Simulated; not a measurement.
```
Pt (fcc): relaxation for a chemical potential
1.0
     0.00000    1.95905    1.95905
     1.95905    0.00000    1.95905
     1.95905    1.95905    0.00000
Pt
1
Direct
  0.00000 0.00000 0.00000
# method: plane-wave PAW DFT, PBEsol; relaxation of a reference phase for chemical potentials; PAW set soft_1
# program: unnamed code
# settings: cutoff 420 eV, 17×17×17 k-mesh, smearing width 0.05 eV, PAW set soft 1
# cost: 1 run, 2.7 s in all on 4 threads of Arm Neoverse V1, shared host (the runs of this entry)
# volume per atom, start and end: 15.09 and 15.04 Å³
# cell vectors at the end, lengths: 2.771, 2.771, 2.771 Å
```

[Logs are printed without paths, hosts, clocks, repeated set-up lines and the standing remarks that a program may print on its own settings, such as how far it seeks lower states.]

[Hosts, paths, dates, database ids (printed as entryN), source tags and the programs' standing remarks are cut or masked in the printed files.]
